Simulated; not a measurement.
# GaAs (F-43m) under uniaxial strain along [001]

Aim: how do the optical modes of GaAs (F-43m) shift and split under this strain?

Program: an electronic-structure code. Level of theory: DFT PBE, scalar-relativistic, plane waves, PAW; PAW set soft_1. Results are calculated unless marked as measured.

Report form: the programs' logs are mostly left out.

## (1) Starting point

Symmetry: F-43m, No. 216, cubic system. The conventional cell has a = 5.654 Å, b = 5.654 Å, c = 5.654 Å, α = 90.00°, β = 90.00°, γ = 90.00°. Nearest to Ga lie 4 As at 2.45 Å. Nearest to As lie 4 Ga at 2.45 Å. Farther neighbours are not listed.

Coordinates:

```cif
data_structure
_symmetry_space_group_name_H-M 'F-43m'
_symmetry_Int_Tables_number 216
_cell_length_a 5.6537
_cell_length_b 5.6537
_cell_length_c 5.6537
_cell_angle_alpha 90.000
_cell_angle_beta 90.000
_cell_angle_gamma 90.000
_cell_volume 180.72
loop_
_atom_site_label
_atom_site_type_symbol
_atom_site_symmetry_multiplicity
_atom_site_Wyckoff_symbol
_atom_site_fract_x
_atom_site_fract_y
_atom_site_fract_z
_atom_site_occupancy
Ga1 Ga 4 a 0.00000 0.00000 0.00000 1
As1 As 4 c 0.25000 0.25000 0.25000 1
```

## (2) Relaxation

The cell and atoms are relaxed, since residual forces and stress would shift the frequencies.

input.yaml reads:

```yaml
crystal:
  lattice:
    - [0.0, 2.82685, 2.82685]
    - [2.82685, 0.0, 2.82685]
    - [2.82685, 2.82685, 0.0]
  atoms:
    - { symbol: Ga, position: [0.0, 0.0, 0.0] }
    - { symbol: As, position: [0.75, 0.75, 0.75] }
kpoints:
  mp_grid: { grid: [12, 12, 12] }
hamiltonian:
  xc: pbe
  pseudopotentials: { kind: paw, paw: { folder: soft_1 } }
scf:
  occupations: { method: gaussian, width: 0.02 }
output:
  forces: true
  stress: true
  eigenvalues: true
  write_density: true
  write_potential: true
  elf: true
  volumetric_format: npy
relax:
  adjacent_minimum: "off"
  f_tol: 0.005
  max_steps: 80
  cell: { stress_tol: 0.05 }
```

Run with:

```console
$ dft run input.yaml --threads 4 --pin off --max-ram 10240MiB --backend cpu --events-out ev --progress --plain --runs-dir out
```

Elapsed: 7.3 s, on 4 threads of Arm Neoverse V2, shared host; peak memory 0.44 GiB.

The steps of the relaxation:

```
step  energy less that of the first step (eV)  largest force component (eV/Å)  pressure (GPa)  volume (Å³)
   1                                   0.0000                          0.0000            3.31        45.18
   2                                  -0.0209                          0.0000            0.62        46.96
   3                                  -0.0217                          0.0000            0.05        47.39
   4                                  -0.0217                          0.0000            0.00        47.43
  5*                                  -0.0222                          0.0000            0.00        47.43
```

Relaxation steps marked * repeat the geometry before them on a plane-wave basis chosen anew for their cell, so energy and pressure can jump there.

The run keeps the 24 symmetry operations that it works with, so distortions that break them were not tested.

```
conventional cell, symmetrised  before  after  change
                         a (Å)   5.654  5.746  +1.6 %
                         b (Å)   5.654  5.746  +1.6 %
                         c (Å)   5.654  5.746  +1.6 %
              volume (Å³/atom)   22.59  23.71  +5.0 %
```

Final coordinates:

```cif
data_structure
_symmetry_space_group_name_H-M 'P 1'
_symmetry_Int_Tables_number 1
_cell_length_a 4.0630
_cell_length_b 4.0630
_cell_length_c 4.0630
_cell_angle_alpha 60.000
_cell_angle_beta 60.000
_cell_angle_gamma 60.000
_cell_volume 47.43
loop_
_atom_site_label
_atom_site_type_symbol
_atom_site_fract_x
_atom_site_fract_y
_atom_site_fract_z
_atom_site_occupancy
Ga1 Ga 0.00000 0.00000 0.00000 1
As2 As 0.75000 0.75000 0.75000 1
```

This step gave:

```yaml
pressure: 8.47e-4 GPa
gap_on_the_k_mesh: 0.1614 eV
volume_per_atom: 23.71 Å³
```

Valence density in the ac plane of a cell with a along [110], b along [-110] and c along [001] of the cube at fractional y = 0.000, with atoms of Ga and As within 0.2 Å of it. It is the smooth field of the valence electrons, not physical close to the nuclei.

Ten steps, logarithmic in the rise over the least value, from '0' (0 e/Å³) to '9' (36 e/Å³), each cell a mean:
```
85200000025873100000137
42100000012431000000013
11000000001110000000001
00000000000000000000000
00000000000000000000000
00000000000000000000000
00000000000000000000000
00000000000000000000000
00000110000000001110000
00011221100000012221000
00013663100000125752100
00126995210000138983100
01125885211001137973110
21112442111221123432112
64111111124652111111125
96210000126984110001148
```
Columns run along a (8.1 Å), rows up along c (5.7 Å), edges of the conventional cell, whose origin can differ from the input's. Atoms in or near the plane, at fractional coordinates: Ga at (0.50, 0.00), Ga at (0.00, 0.00), As at (0.75, 0.25), As at (0.25, 0.25).

Electrostatic potential energy in the ac plane of a cell with a along [110], b along [-110] and c along [001] of the cube at fractional y = 0.000, with atoms of Ga and As within 0.2 Å of it. With pseudopotentials it is smooth inside the atoms' cores, unlike the true potential.

Ten even steps from '0' (-8 eV) to '9' (41 eV), each cell a mean:
```
96123333216982133333138
31133333311321233333212
12233333321112333333321
33333333333333333333333
33333333333333333333333
33333333333333333333333
33333333333333333333333
33333333333333333333333
33333223333333332223333
33320000233333310001333
33300330133333201310233
33202882023333105950133
22201661022222104740122
11210000121111200100211
73121112213751121012116
97123333217993133332139
```
Columns run along a (8.1 Å; values clipped at the 3rd and 97th percentile), rows up along c (5.7 Å), edges of the conventional cell, whose origin can differ from the input's. Atoms in or near the plane, at fractional coordinates: Ga at (0.50, 0.00), Ga at (0.00, 0.00), As at (0.75, 0.25), As at (0.25, 0.25).

ELF in the ac plane of a cell with a along [110], b along [-110] and c along [001] of the cube at fractional y = 0.000, with atoms of Ga and As within 0.2 Å of it. It is the smooth field of the valence electrons, not physical close to the nuclei.

Ten even steps from '_' (0.01) to '@' (0.75), each cell a mean:
```
__..----------------..____::--==------==--::__
::::--::..____..::--::::::----::..__..::----::
------..________::----------::..______..::----
--::::____________::------::..__________..::--
....________________........______________....
______________________________________________
________........________________......________
______..--++++--..__________..::==++==::..____
____::++##%%%%##==::______..--**##%%##**--..__
__..==##%%####%%##==..____::**##%%##%%##**::__
..--**##**====**##**--....++####++--++####==..
::++%%%%==....++%%%%++::--##%%##::..::##%%**--
--++@@@@**::::**@@@@++--==##@@%%--..--%%@@##==
--==##@@%%****%%@@##==----++@@@@##**##@@@@++--
__::==%%@@%%%%@@%%==::__..--**@@@@%%@@@@**--..
..__--++########++--__..__::==**######**==::__
```
Columns run along a (8.1 Å), rows up along c (5.7 Å), edges of the conventional cell, whose origin can differ from the input's. Atoms in or near the plane, at fractional coordinates: Ga at (0.50, 0.00), Ga at (0.00, 0.00), As at (0.75, 0.25), As at (0.25, 0.25).

In this step the volume went from 22.59 to 23.71 Å³/atom.

## (3) Tight relaxation

Phonons need small forces and stress, so the relaxation is finished with tight tolerances on 12×12×12 k points.

input.yaml, the sections that differ from step 2:

```yaml
crystal:
  lattice:
    - [0.0, 2.8729471804, 2.8729471804]
    - [2.8729471804, 0.0, 2.8729471804]
    - [2.8729471804, 2.8729471804, 0.0]
  atoms:
    - { symbol: Ga, position: [0.0, 0.0, 0.0] }
    - { symbol: As, position: [0.75, 0.75, 0.75] }
output:
  forces: true
  stress: true
  eigenvalues: true
relax:
  adjacent_minimum: "off"
  f_tol: 0.001
  max_steps: 60
  cell: { stress_tol: 0.01 }
# kpoints, hamiltonian, scf: as in step 2
```

It took 3.1 s on 4 threads; peak memory 0.42 GiB; 11 s of CPU time.

Little changed from the start: no atom moved by 0.005 Å and no cell edge by 0.1 %.

Numbers from this step:

```
pressure : 8.57e-4 GPa
```

The forces vanish by symmetry and the pressure is 0.001 GPa, within the tolerances set. The cell now holds 23.71 Å³/atom.

## (4) Modes at rest

Phonons follow from the second derivative of the energy, found here by linear response.

The modes at rest are the reference of the series.

input.yaml: that of step 3 with these lines changed.

```diff
@@ -16,9 +16,4 @@
 output:
-  forces: true
-  stress: true
   eigenvalues: true
-relax:
-  adjacent_minimum: "off"
-  f_tol: 0.001
-  max_steps: 60
-  cell: { stress_tol: 0.01 }
+phonons:
+  method: dfpt
```

Wall time 11 s (4 threads); peak memory 0.72 GiB; 39 s of CPU time.

This step gave:

```yaml
sum_rule_residual_before_enforcement: 1.26e-5 eV/Å²
point_group: -43m
highest_optical_mode_at_the_zone_centre_no_lo_to_term: 251.9 cm⁻¹
lowest_optical_zone_centre_mode: 251.9 cm⁻¹
```

Without the LO-TO term. Patterns of degenerate modes are one choice out of their space. Modes at Γ, with each element's share of the kinetic energy:

```
mode  frequency (cm⁻¹)  symmetry  Ga %  As %
   1               0.0  acoustic    48    52
   2               0.0  acoustic    48    52
   3               0.0  acoustic    48    52
   4             251.9        T2    52    48
   5             251.9        T2    52    48
   6             251.9        T2    52    48
```

Displacements in mode 5 (251.9 cm⁻¹), the largest set to 1:
```
Ga1  1.00  0.00  0.00
As2 -0.93  0.00  0.00
```

Before it was imposed, the acoustic sum rule was missed by 1.3e-5 eV/Å². Small misses are needed for a sound result but don't prove that mesh and cutoff are converged. The lowest optical mode is real, 252 cm⁻¹.

## (5) A member of the series: uniaxial strain of +1 % along [001]

The cell takes a uniaxial strain of +1 % along [001]. The strained length and the angles are held, while the rest of the cell and the atoms relax.

input.yaml, the sections that differ from step 4:

```yaml
crystal:
  lattice:
    - [0.0, 2.8729471804, 2.9016766522]
    - [2.8729471804, 0.0, 2.9016766522]
    - [2.8729471804, 2.8729471804, 0.0]
  atoms:
    - { symbol: Ga, position: [0.0, 0.0, 0.0] }
    - { symbol: As, position: [0.75, 0.75, 0.75] }
  conventional_axes: [[-1, 1, 1], [1, -1, 1], [1, 1, -1]]
output:
  forces: true
  stress: true
  eigenvalues: true
relax:
  adjacent_minimum: "off"
  f_tol: 0.001
  max_steps: 60
  cell: { stress_tol: 0.01, fix: [c, angles] }
# kpoints, hamiltonian, scf: as in step 4
# phonons: removed
```

It took 12 s on 4 threads; peak memory 0.5 GiB; 48 s of CPU time.

Relaxation path:

```
step  energy less that of the first step (eV)  largest force component (eV/Å)  pressure (GPa)  volume (Å³)
   1                                   0.0000                          0.0000           -0.59        47.90
   2                                  -0.0004                          0.0000           -0.30        47.66
   3                                  -0.0004                          0.0000           -0.25        47.62
  4*                                  -0.0003                          0.0000           -0.25        47.62
```

Relaxation steps marked * repeat the geometry before them on a plane-wave basis chosen anew for their cell, so energy and pressure can jump there.

The run keeps the 8 symmetry operations that it works with, so distortions that break them were not tested.

```
conventional cell, symmetrised  before  after  change
                         a (Å)   4.063  4.051  -0.3 %
                         b (Å)   4.063  4.051  -0.3 %
                         c (Å)   5.803  5.803  -0.0 %
              volume (Å³/atom)   23.95  23.81  -0.6 %
```

Final coordinates:

```
Ga As
1.0
     0.00000    2.86466    2.90168
     2.86466    0.00000    2.90168
     2.86466    2.86466    0.00000
Ga As
1 1
Direct
  0.00000 0.00000 0.00000
  0.75000 0.75000 0.75000
```

Numbers from this step:

```yaml
pressure: -0.2522 GPa
volume_per_atom: 23.81 Å³
gap_on_the_k_mesh: 0.1061 eV
```

The forces vanish by symmetry.

The cell shrank by 0.6 % in volume.

## (6) Modes of this member: uniaxial strain of +1 % along [001]

The zone-centre modes follow for uniaxial strain of +1 % along [001].

input.yaml, the sections that differ from step 5:

```yaml
crystal:
  lattice:
    - [0.0, 2.8646607477, 2.9016766522]
    - [2.8646607477, 0.0, 2.9016766522]
    - [2.8646607477, 2.8646607477, 0.0]
  atoms:
    - { symbol: Ga, position: [0.0, 0.0, 0.0] }
    - { symbol: As, position: [0.75, 0.75, 0.75] }
output:
  eigenvalues: true
phonons:
  method: dfpt
# kpoints, hamiltonian, scf: as in step 5
# relax: removed
```

Run time: 30 s. Hardware: 4 threads; peak memory 0.98 GiB; 1.9 min of CPU time.

Numbers from this step:

* sum-rule residual before enforcement: 1.82e-5 eV/Å²
* point group: -42m
* highest optical mode at the zone centre (no LO-TO term): 250.6 cm⁻¹
* lowest optical zone-centre mode: 250.5 cm⁻¹

Without the LO-TO term. Patterns of degenerate modes are one choice out of their space. Modes at Γ, with each element's share of the kinetic energy:

```
mode  frequency (cm⁻¹)  symmetry  Ga %  As %
   1               0.0  acoustic    48    52
   2               0.0  acoustic    48    52
   3               0.0  acoustic    48    52
   4             250.5         E    52    48
   5             250.5         E    52    48
   6             250.6        B2    52    48
```

Without the LO-TO term the lowest optical mode is real, 251 cm⁻¹, and the highest lies at 250.6 cm⁻¹.

## (7) A member of the series: uniaxial strain of -4 % along [001]

The cell takes a uniaxial strain of -4 % along [001]. The strained length and the angles are held, while the rest of the cell and the atoms relax.

input.yaml, the sections that differ from step 6:

```yaml
crystal:
  lattice:
    - [0.0, 2.8999563747, 2.7580292932]
    - [2.8999563747, 0.0, 2.7580292932]
    - [2.8999563747, 2.8999563747, 0.0]
  atoms:
    - { symbol: Ga, position: [0.0, 0.0, 0.0] }
    - { symbol: As, position: [0.75, 0.75, 0.75] }
  conventional_axes: [[-1, 1, 1], [1, -1, 1], [1, 1, -1]]
output:
  forces: true
  stress: true
  eigenvalues: true
relax:
  adjacent_minimum: "off"
  f_tol: 0.001
  max_steps: 60
  cell: { stress_tol: 0.01, fix: [c, angles] }
# kpoints, hamiltonian, scf: as in step 6
# phonons: removed
```

It took 13 s on 4 threads; peak memory 0.5 GiB.

[end of part 1 of 2]

[Logs are printed without paths, hosts, clocks, repeated set-up lines and the standing remarks that a program may print on its own settings, such as how far it seeks lower states.]

[Hosts, paths, dates, database ids (printed as entryN), source tags and the programs' standing remarks are cut or masked in the printed files.]
